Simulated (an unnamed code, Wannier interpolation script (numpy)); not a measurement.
# Strain and the Hall conductivities of Cd

Aim: follow the Hall conductivities of Cd as the cell is strained.

Main program and level: unnamed code; LDA, plane waves, spinors with spin–orbit coupling; Wannier interpolation.

**1. Starting point**

It takes space group P6_3/mmc (No. 194, hexagonal). Conventional cell: a = 2.979 Å, b = 2.979 Å, c = 5.618 Å, α = 90.00°, β = 90.00°, γ = 120.00°. Cd has 12 Cd at 2.98 to 3.29 Å nearest.

As a file:

```cif
data_structure
_symmetry_space_group_name_H-M 'P6_3/mmc'
_symmetry_Int_Tables_number 194
_cell_length_a 2.9789
_cell_length_b 2.9789
_cell_length_c 5.6177
_cell_angle_alpha 90.000
_cell_angle_beta 90.000
_cell_angle_gamma 120.000
_cell_volume 43.17
loop_
_atom_site_label
_atom_site_type_symbol
_atom_site_symmetry_multiplicity
_atom_site_Wyckoff_symbol
_atom_site_fract_x
_atom_site_fract_y
_atom_site_fract_z
_atom_site_occupancy
Cd1 Cd 2 c 0.33333 0.66667 0.25000 1
```

The cell is taken from the Crystallography Open Database. 

**2. The state with spin–orbit coupling, the unnamed code**

A spin Hall current needs spin–orbit coupling here, so the states are spinors from the start. The run fixes the density and the energy scale for the windows of the Wannier step. A path through the zone is solved too, as a test for the model.

Input file input.yaml:

```yaml
crystal:
  lattice:
    - [2.97887, 0.0, 0.0]
    - [-1.489435, 2.5797770946, 0.0]
    - [0.0, 0.0, 5.61765]
  atoms:
    - { symbol: Cd, position: [0.3333333333, 0.6666666667, 0.25] }
    - { symbol: Cd, position: [0.6666666667, 0.3333333333, 0.75] }
kpoints:
  mp_grid: { grid: [8, 8, 4] }
  band_path:
    path:
      - [0.0, 0.0, 0.0]
      - [0.5, 0.0, 0.0]
      - [0.3333333333, 0.3333333333, 0.0]
      - [0.0, 0.0, 0.0]
      - [0.0, 0.0, 0.5]
      - [0.5, 0.0, 0.5]
    npoints: 15
scf:
  occupations: { method: fermi_dirac, width: 0.05 }
  n_extra_bands: 14
  max_iter: 120
hamiltonian:
  xc: lda
magnetization:
  noncollinear: true
  spin_orbit: true
output:
  write_bands: true
  eigenvalues: true
checkpoint:
  write: ck
```

Run with:

```
> dft run input.yaml --threads 2 --pin off --max-ram 5120MiB --backend cpu --events-out ev --progress --plain --runs-dir out
```

Numbers of over 12 decimals in the logs are rounded to 6 here.

The log of the run:

```text
scf.n_extra_bands = 14 over 40 filled bands (N_el = 40.0): the run solves 54 bands
Engine: dft, aarch64-unknown-linux-gnu
Pseudopotentials: kind: paw_fr
Pseudopotential: Cd, paw_fr, valence charge 20, recommended cutoff 420 eV (normal), Cd.paw#standard-fr
Functional definition: SPW92
  exchange = slater_x
  correlation = pw_c
[...]
k-point 0: bands = [... 36 lower, 6.1251, 6.1251, 11.2258, 11.2258, 11.2618, 11.2618, 24.5590, 24.5590, ... 10 higher]
  k-point 1: bands = [... 36 lower, 6.0933, 6.0933, 8.7427, 8.7427, 14.3513, 14.3513, 21.8646, 21.8646, ... 10 higher]
  k-point 2: bands = [... 36 lower, 6.9159, 6.9159, 6.9159, 6.9159, 17.9659, 17.9659, 17.9659, 17.9659, ... 10 higher]
  k-point 29: bands = [... 36 lower, 14.4074, 14.4074, 14.4637, 14.4637, 15.1196, 15.1196, 15.1690, 15.1690, ... 10 higher]
[key lines of the parts left out:]
SCF converged after 8 iterations
Magnetization: |M| = 0.0000 μB,  M = (+0.0000, +0.0000, +0.0000) μB
Free energy (F): -16240.914327 eV
Fermi energy:    14.270377 eV
```

It took 17 s on 2 threads of Arm Neoverse V1, shared host; peak memory 0.46 GiB.

Read from the output:

| Property | Result |
| --- | --- |
| Fermi energy | 14.27 eV |

The run, held to time reversal, converged; its Fermi energy lies at 14.27 eV on this program's zero.

**3. The Wannier set**

Hall sums need up to millions of k-points, far too many to solve directly. Wannier functions carry the Hamiltonian from a coarse mesh to any point. States in the frozen window are kept exactly on the mesh, and the wide outer window gives the s and p orbitals states to project on.

Trial orbitals: Cd 5s, Cd 5p and Cd 4d (36 spinor functions). The windows are counted from the Fermi energy of the run before: outer to 32.1 eV above it, frozen to 3.0 eV.

input.yaml, the sections that differ from step 2:

```yaml
kpoints:
  mp_grid: { grid: [8, 8, 4] }
checkpoint:
  read: ck
output:
  wannier:
    kmesh: [5, 5, 3]
    projections:
      - { species: Cd, l: s, shell: 5 }
      - { species: Cd, l: p, shell: 5 }
      - { species: Cd, l: d, shell: 4 }
    seedname: w
    disentanglement: { window: [4.13, 46.36], frozen_window: [4.13, 17.27] }
# crystal, scf, hamiltonian, magnetization: as in step 2
```

The log of the run:

```text
Cd: the file doesn't list 5p, so it is added from the neutral free atom; the dataset's partial waves leave at most 1.4e-2 of an orbital's norm unspanned inside its sphere
[...]
Crystal: 2 atoms, lattice volume = 43.171 Å³
Basis set: ecut = 420 eV, 835 PW (Γ)
Bands: 54, of which v1, the nominal top of the filled ones, is band 40 counted from 1 (39 counted from 0)
[...]
k-point 0: bands = [... 36 lower, 6.1251, 6.1251, 11.2258, 11.2258, 11.2618, 11.2618, 24.5590, 24.5590, ... 10 higher]
  k-point 1: bands = [... 36 lower, 6.0933, 6.0933, 8.7427, 8.7427, 14.3513, 14.3513, 21.8646, 21.8646, ... 10 higher]
  k-point 2: bands = [... 36 lower, 6.9159, 6.9159, 6.9159, 6.9159, 17.9659, 17.9659, 17.9659, 17.9659, ... 10 higher]
  k-point 29: bands = [... 36 lower, 14.4074, 14.4074, 14.4637, 14.4637, 15.1196, 15.1196, 15.1690, 15.1690, ... 10 higher]
[key lines of the parts left out:]
SCF converged after 3 iterations
Magnetization: |M| = 0.0000 μB,  M = (+0.0000, +0.0000, +0.0000) μB
Free energy (F): -16240.914327 eV
Fermi energy:    14.270377 eV
```

Wall time 37 s (2 threads); peak memory 0.76 GiB.

The run wrote the overlaps, projections and energies for the next step.

**4. Interpolation on dense meshes**

The spin Berry curvature peaks sharply where spin–orbit coupling splits states near the Fermi energy, so the sum is repeated on finer meshes, and a temperature smooths the occupation step.

A script picks the subspace from the projections, lowers the spread by a short descent, and takes spin and orbital operators from the orthonormalised projections. Pairs of states closer than 0.02 eV are damped in the spin and orbital sums (the key broadening serves the optics alone). Meshes are rounded to multiples of the Wannier mesh, and the results are averaged over the point group, which imposes its zeros and equalities. The tops of the windows are set anew from the energies on the Wannier mesh. 

Input file berry.in:

```
seed = w
model = projections
fermi_energy = 14.27038
temperature = 300
threads = 2
electrons = 24
meshes = 20 20 12  40 40 24  65 65 39
reduce_mesh = true
outer_window = 4.13 43.85
frozen_window = 4.13 17.27
subspace_iterations = 15
spread_steps = 150
start = atomic
broadening = 0.05
bands_file = bands.tsv
path = 0 0 0  0.5 0 0  0.33333333 0.33333333 0  0 0 0  0 0 0.5  0.5 0 0.5
check_window = 1.5
```

Run with:

```
> python berry.py berry.in
```

The log of the run:

```text
Wannier interpolation of Berry-phase quantities

 bands 92, functions 36, k-points 75 (5 5 3), neighbours 8
 states in the outer window: 62 to 74; frozen: 24 to 28
 subspace: Omega_I = 27.0675 A^2 after 15 iterations; least singular value of the projections 1.55e-01; spread descent 150 steps; share on the trial orbitals 0.9933
 total spread 35.0492 A^2
   n      centre (A)                     spread (A^2)
   1    0.1908    2.1517    1.8625     1.1821
   2   -0.2005    2.1465    1.8645     1.1809
   3    1.2984    0.4377    4.6729     1.1570
   4    1.2973    0.4305    3.7572     1.1778
   5    0.1902    2.1405    0.9498     1.1680
   6   -0.1476    2.1522    0.9244     1.1803
[...]
sums are averaged over 48 operations of the point group (24 with time reversal)
 Fermi level of the model for 24 electrons at 300 K: 14.2762 eV (+6 meV from the typed one)

 bands on the path within 1.5 eV of the Fermi level: miss against the run's own, r.m.s. 117.4 meV, largest 394 meV (230 levels)
 model ready after 26 s

 anomalous Hall conductivity at the Fermi level (S/cm)
   mesh            T = 0: yz          zx          xy    |  T: yz          zx          xy       seconds   points summed
   20   20   12          0.0         0.0         0.0  |         0.0         0.0         0.0       7.7      4800
   40   40   24          0.0         0.0         0.0  |         0.0         0.0         0.0       6.0      3750
   65   65   39          0.0         0.0         0.0  |         0.0         0.0         0.0      17.2     11025
 mesh 20 20 12: spin Hall z:xy x:yz y:zx     -64.3      -0.1      37.1; orbital    -524.1     362.4   -1456.8; Nernst   0.000   0.000   0.000
 mesh 40 40 24: spin Hall z:xy x:yz y:zx     -48.8      -3.7      22.6; orbital     -17.7     370.4   -1514.6; Nernst   0.000   0.000   0.000
 mesh 65 65 39: spin Hall z:xy x:yz y:zx     -52.5      -2.8      44.0; orbital    -440.2     369.8   -1499.0; Nernst   0.000   0.000   0.000
 largest part removed by the averaging on the shifted mesh 20 20 12 (noise of model and mesh): ahc 5, shc 23, ohc 154

 at the Fermi level, T = 300 K: states below 24.003, density of states 0.464 /eV a cell
[...]
plasma energies xx yy zz (eV):    8.026    8.026    8.627
[...]
spin Hall conductivity ((hbar/e) S/cm); rows current, columns field
   x         0.0        0.0        0.0
             0.0        0.0       -2.8
             0.0      -44.0        0.0
   y         0.0        0.0        2.8
             0.0        0.0        0.0
            44.0        0.0        0.0
   z         0.0      -52.5        0.0
            52.5        0.0        0.0
             0.0        0.0        0.0
 orbital (atom-centred) Hall conductivity ((hbar/e) S/cm); rows current, columns field
   x         0.0        0.0        0.0
             0.0        0.0      369.8
             0.0     1499.0        0.0
   y         0.0        0.0     -369.8
             0.0        0.0        0.0
         -1499.0        0.0        0.0
   z         0.0     -440.2        0.0
           440.2        0.0        0.0
             0.0        0.0        0.0
[...]
done after 57 s
```

Elapsed: 58 s, on 2 threads; peak memory 0.43 GiB.

The model misses the run's bands near the Fermi energy by more than 50 meV r.m.s. or 400 meV, so its sums are not taken as properties.

This step gave:

```
least singular value of the projections            : 0.1547
miss along the path near the Fermi energy, r.m.s.  : 0.1174 eV
miss along the path near the Fermi energy, largest : 0.3941 eV
```

**5. SCF on spinors, the unnamed code**

The cell is changed (axial strain +0.040, counted from the unstrained cell), and the chain is run anew.

The cell differs from the one that the last finished run ended in (a 2.979 → 2.921 Å, b 2.979 → 2.921 Å, c 5.618 → 5.842 Å).

input.yaml, the sections that differ from step 3:

```yaml
crystal:
  lattice:
    - [2.92102236, 0.0, 0.0]
    - [-1.46051118, 2.52967957, 0.0]
    - [0.0, 0.0, 5.842356]
  atoms:
    - { symbol: Cd, position: [0.3333333333, 0.6666666667, 0.25] }
    - { symbol: Cd, position: [0.6666666667, 0.3333333333, 0.75] }
kpoints:
  mp_grid: { grid: [8, 8, 4] }
  band_path:
    path:
      - [0.0, 0.0, 0.0]
      - [0.4999999999, 1.0e-10, 0.0]
      - [0.3333333333, 0.3333333335, 0.0]
      - [0.0, 0.0, 0.0]
      - [0.0, 0.0, 0.5]
      - [0.4999999999, 1.0e-10, 0.5]
    npoints: 15
output:
  write_bands: true
  eigenvalues: true
checkpoint:
  write: ck
# scf, hamiltonian, magnetization: as in step 3
```

Run with:

```
> dft run input.yaml --threads 2 --pin off --max-ram 5120MiB --backend cpu --events-out ev --progress --plain --runs-dir out
```

The log of the run:

```text
[...]
Crystal: 2 atoms, lattice volume = 43.171 Å³
Basis set: ecut = 420 eV, 835 PW (Γ)
Bands: 54, of which v1, the nominal top of the filled ones, is band 40 counted from 1 (39 counted from 0)
Symmetry: 24 space group operations + 24 with time reversal
[...]
k-points: 30 of 256
Projection manifold: j_resolved (fully-relativistic pseudo-atomic orbitals)
[...]
k-point 0: bands = [... 36 lower, 6.1146, 6.1146, 10.6194, 10.6194, 11.0904, 11.0904, 23.1216, 23.1216, ... 10 higher]
  k-point 1: bands = [... 36 lower, 6.0902, 6.0902, 8.5333, 8.5333, 13.7397, 13.7397, 20.6772, 20.6772, ... 10 higher]
  k-point 2: bands = [... 36 lower, 6.8545, 6.8545, 6.8545, 6.8545, 17.0790, 17.0790, 17.0790, 17.0790, ... 10 higher]
  k-point 29: bands = [... 36 lower, 14.6120, 14.6120, 14.6611, 14.6611, 15.3432, 15.3432, 15.3895, 15.3895, ... 10 higher]
[key lines of the parts left out:]
SCF converged after 7 iterations
Magnetization: |M| = 0.0000 μB,  M = (+0.0000, +0.0000, +0.0000) μB
Free energy (F): -16240.895845 eV
Fermi energy:    14.240587 eV
```

The job ended after 18 s (2 threads; peak memory 0.46 GiB; 35 s of CPU time).

This step gave:

| Quantity | Value |
| --- | --- |
| Fermi energy | 14.24 eV |

The run, held to time reversal, converged; its Fermi energy lies at 14.24 eV on this program's zero.

**6. Wannier functions**

The Wannier step is made anew for this run.

Trial orbitals: Cd 5s, Cd 5p and Cd 4d (36 spinor functions). The windows are counted from the Fermi energy of the run before: outer to 32.1 eV above it, frozen to 3.0 eV.

input.yaml, the sections that differ from step 5:

```yaml
kpoints:
  mp_grid: { grid: [8, 8, 4] }
checkpoint:
  read: ck
output:
  wannier:
    kmesh: [5, 5, 3]
    projections:
      - { species: Cd, l: s, shell: 5 }
      - { species: Cd, l: p, shell: 5 }
      - { species: Cd, l: d, shell: 4 }
    seedname: w
    disentanglement: { window: [4.0, 46.33], frozen_window: [4.0, 17.24] }
# crystal, scf, hamiltonian, magnetization: as in step 5
```

The log of the run:

```text
[...]
Crystal: 2 atoms, lattice volume = 43.171 Å³
Basis set: ecut = 420 eV, 835 PW (Γ)
Bands: 54, of which v1, the nominal top of the filled ones, is band 40 counted from 1 (39 counted from 0)
Symmetry: 24 space group operations + 24 with time reversal
[...]
k-points: 30 of 256
Projection manifold: j_resolved (fully-relativistic pseudo-atomic orbitals)
[...]
k-point 0: bands = [... 36 lower, 6.1146, 6.1146, 10.6194, 10.6194, 11.0904, 11.0904, 23.1216, 23.1216, ... 10 higher]
  k-point 1: bands = [... 36 lower, 6.0902, 6.0902, 8.5332, 8.5332, 13.7397, 13.7397, 20.6772, 20.6772, ... 10 higher]
  k-point 2: bands = [... 36 lower, 6.8545, 6.8545, 6.8545, 6.8545, 17.0790, 17.0790, 17.0790, 17.0790, ... 10 higher]
  k-point 29: bands = [... 36 lower, 14.6119, 14.6119, 14.6611, 14.6611, 15.3432, 15.3432, 15.3895, 15.3895, ... 10 higher]
[key lines of the parts left out:]
SCF converged after 3 iterations
Magnetization: |M| = 0.0000 μB,  M = (+0.0000, +0.0000, +0.0000) μB
Free energy (F): -16240.895845 eV
Fermi energy:    14.240585 eV
```

It took 37 s on 2 threads; peak memory 0.76 GiB; 68 s of CPU time.

The run wrote the overlaps, projections and energies for the next step.

**7. Berry-phase sums**

The script again builds its own model from the overlaps and sums it.

Input file berry.in:

```
seed = w
model = projections
fermi_energy = 14.24059
temperature = 300
threads = 2
electrons = 24
meshes = 20 20 12  40 40 24  65 65 39
reduce_mesh = true
outer_window = 4.0 45.27
frozen_window = 4.0 17.24
subspace_iterations = 15
spread_steps = 150
start = atomic
l_leaves_out = 3 4  # p shells of the metals
broadening = 0.05
bands_file = bands.tsv
path = 0 0 0  0.5 1e-10 0  0.33333333 0.33333333 0  0 0 0  0 0 0.5  0.5 1e-10 0.5
check_window = 1.5
```

Run with:

```
> python berry.py berry.in
```

The log of the run:

```text
Wannier interpolation of Berry-phase quantities

 bands 94, functions 36, k-points 75 (5 5 3), neighbours 8
 states in the outer window: 64 to 76; frozen: 24 to 28
 subspace: Omega_I = 26.9027 A^2 after 15 iterations; least singular value of the projections 1.46e-01; spread descent 150 steps; share on the trial orbitals 0.9925
 total spread 34.8729 A^2
   n      centre (A)                     spread (A^2)
   1    0.1852    2.1041    0.9910     1.1598
   2    0.1894    2.1063    0.9919     1.1660
   3    1.2629    0.4270    3.9144     1.1711
   4    1.2688    0.4351    3.9140     1.1699
   5    0.1884    2.1160    1.9429     1.1653
   6    0.1901    2.1111    1.9437     1.1709
[...]
sums are averaged over 48 operations of the point group (24 with time reversal)
 Fermi level of the model for 24 electrons at 300 K: 14.1953 eV (-45 meV from the typed one)

 bands on the path within 1.5 eV of the Fermi level: miss against the run's own, r.m.s. 99.6 meV, largest 354 meV (242 levels)
 model ready after 26 s

 anomalous Hall conductivity at the Fermi level (S/cm)
   mesh            T = 0: yz          zx          xy    |  T: yz          zx          xy       seconds   points summed
   20   20   12          0.0         0.0         0.0  |         0.0         0.0         0.0       7.4      4800
   40   40   24          0.0         0.0         0.0  |         0.0         0.0         0.0       5.7      3750
   65   65   39          0.0         0.0         0.0  |         0.0         0.0         0.0      16.6     11025
 mesh 20 20 12: spin Hall z:xy x:yz y:zx    -414.7     -25.7     -33.6; orbital     272.1    -177.8     -50.1; Nernst   0.000   0.000   0.000
 mesh 40 40 24: spin Hall z:xy x:yz y:zx    -414.2     -21.2     -36.9; orbital     276.7    -175.6     -30.5; Nernst   0.000   0.000   0.000
 mesh 65 65 39: spin Hall z:xy x:yz y:zx    -354.7     -14.7     -17.0; orbital     296.3    -173.4     -25.3; Nernst   0.000   0.000   0.000
 largest part removed by the averaging on the shifted mesh 20 20 12 (noise of model and mesh): ahc 19, shc 71, ohc 34

 at the Fermi level, T = 300 K: states below 24.001, density of states 0.424 /eV a cell
[...]
plasma energies xx yy zz (eV):    8.050    8.050    8.422
[...]
spin Hall conductivity ((hbar/e) S/cm); rows current, columns field
   x         0.0        0.0        0.0
             0.0        0.0      -14.7
             0.0       17.0        0.0
   y         0.0        0.0       14.7
             0.0        0.0        0.0
           -17.0        0.0        0.0
   z         0.0     -354.7        0.0
           354.7        0.0        0.0
             0.0        0.0        0.0
 orbital (atom-centred) Hall conductivity ((hbar/e) S/cm); rows current, columns field
   x         0.0        0.0        0.0
             0.0        0.0     -173.4
             0.0       25.3        0.0
   y         0.0        0.0      173.4
             0.0        0.0        0.0
           -25.3        0.0        0.0
   z         0.0      296.3        0.0
          -296.3        0.0        0.0
             0.0        0.0        0.0
[...]
done after 56 s
```

Wall time 56 s (2 threads); peak memory 0.45 GiB; 89 s of CPU time.

The model misses the run's bands near the Fermi energy by more than 50 meV r.m.s. or 400 meV, so its sums are not taken as properties.

Numbers from this step:

```
least singular value of the projections            : 0.1462
miss along the path near the Fermi energy, r.m.s.  : 0.09962 eV
miss along the path near the Fermi energy, largest : 0.3538 eV
```

**8. SCF on spinors, the unnamed code**

The cell is changed (volume strain -0.030, counted from the unstrained cell), and the chain is run anew.

The cell differs from the one that the last finished run ended in (a 2.921 → 2.949 Å, b 2.921 → 2.949 Å, c 5.842 → 5.561 Å).

input.yaml, the sections that differ from step 6:

```yaml
crystal:
  lattice:
    - [2.94877835, 0.0, 0.0]
    - [-1.47438917, 2.55371696, 0.0]
    - [0.0, 0.0, 5.56090218]
  atoms:
    - { symbol: Cd, position: [0.3333333333, 0.6666666667, 0.25] }
    - { symbol: Cd, position: [0.6666666667, 0.3333333333, 0.75] }
kpoints:
  mp_grid: { grid: [8, 8, 4] }
  band_path:
    path:
      - [0.0, 0.0, 0.0]
      - [0.5000000003, 7.0e-10, 0.0]
      - [0.3333333335, 0.3333333339, 0.0]
      - [0.0, 0.0, 0.0]
      - [0.0, 0.0, 0.5]
      - [0.5000000003, 7.0e-10, 0.5]
    npoints: 15
output:
  write_bands: true
  eigenvalues: true
checkpoint:
  write: ck
# scf, hamiltonian, magnetization: as in step 6
```

Run with:

```
> dft run input.yaml --threads 2 --pin off --max-ram 5120MiB --backend cpu --events-out ev --progress --plain --runs-dir out
```

The log of the run:

```text
[...]
Crystal: 2 atoms, lattice volume = 41.876 Å³
Basis set: ecut = 420 eV, 811 PW (Γ)
Bands: 54, of which v1, the nominal top of the filled ones, is band 40 counted from 1 (39 counted from 0)
Symmetry: 24 space group operations + 24 with time reversal
[...]
k-points: 30 of 256
Projection manifold: j_resolved (fully-relativistic pseudo-atomic orbitals)
[...]
k-point 0: bands = [... 36 lower, 6.6757, 6.6757, 11.7017, 11.7017, 11.8333, 11.8333, 25.3020, 25.3020, ... 10 higher]
  k-point 1: bands = [... 36 lower, 6.6418, 6.6418, 9.2053, 9.2053, 14.9462, 14.9462, 22.5952, 22.5952, ... 10 higher]
  k-point 2: bands = [... 36 lower, 7.3350, 7.3350, 7.3350, 7.3350, 18.6342, 18.6342, 18.6342, 18.6342, ... 10 higher]
  k-point 29: bands = [... 36 lower, 14.9779, 14.9779, 15.0335, 15.0335, 15.7814, 15.7814, 15.8313, 15.8313, ... 10 higher]
[key lines of the parts left out:]
SCF converged after 8 iterations
Magnetization: |M| = 0.0000 μB,  M = (+0.0000, +0.0000, +0.0000) μB
Free energy (F): -16240.943194 eV
Fermi energy:    14.866108 eV
```

It took 18 s on 2 threads; peak memory 0.46 GiB.

This step gave:

* Fermi energy: 14.87 eV

The run, held to time reversal, converged; its Fermi energy lies at 14.87 eV on this program's zero.

(Continued in part 2 of 2.)

[Logs and program files are shortened in this print: banners, set-up blocks, solver, clock and traceback lines can be left out without a mark of their own.]

[Logs are printed without paths, hosts, clocks, repeated set-up lines and the standing remarks that a program may print on its own settings, such as how far it seeks lower states.]

[Hosts, paths, dates, database ids (printed as entryN), source tags and the programs' standing remarks are cut or masked in the printed files.]

[Where a cell is said to come from a database of computed structures, the database is the Materials Project.]

[Lattice constants of own cells that a recipe calls measured were typed without a cited source.]
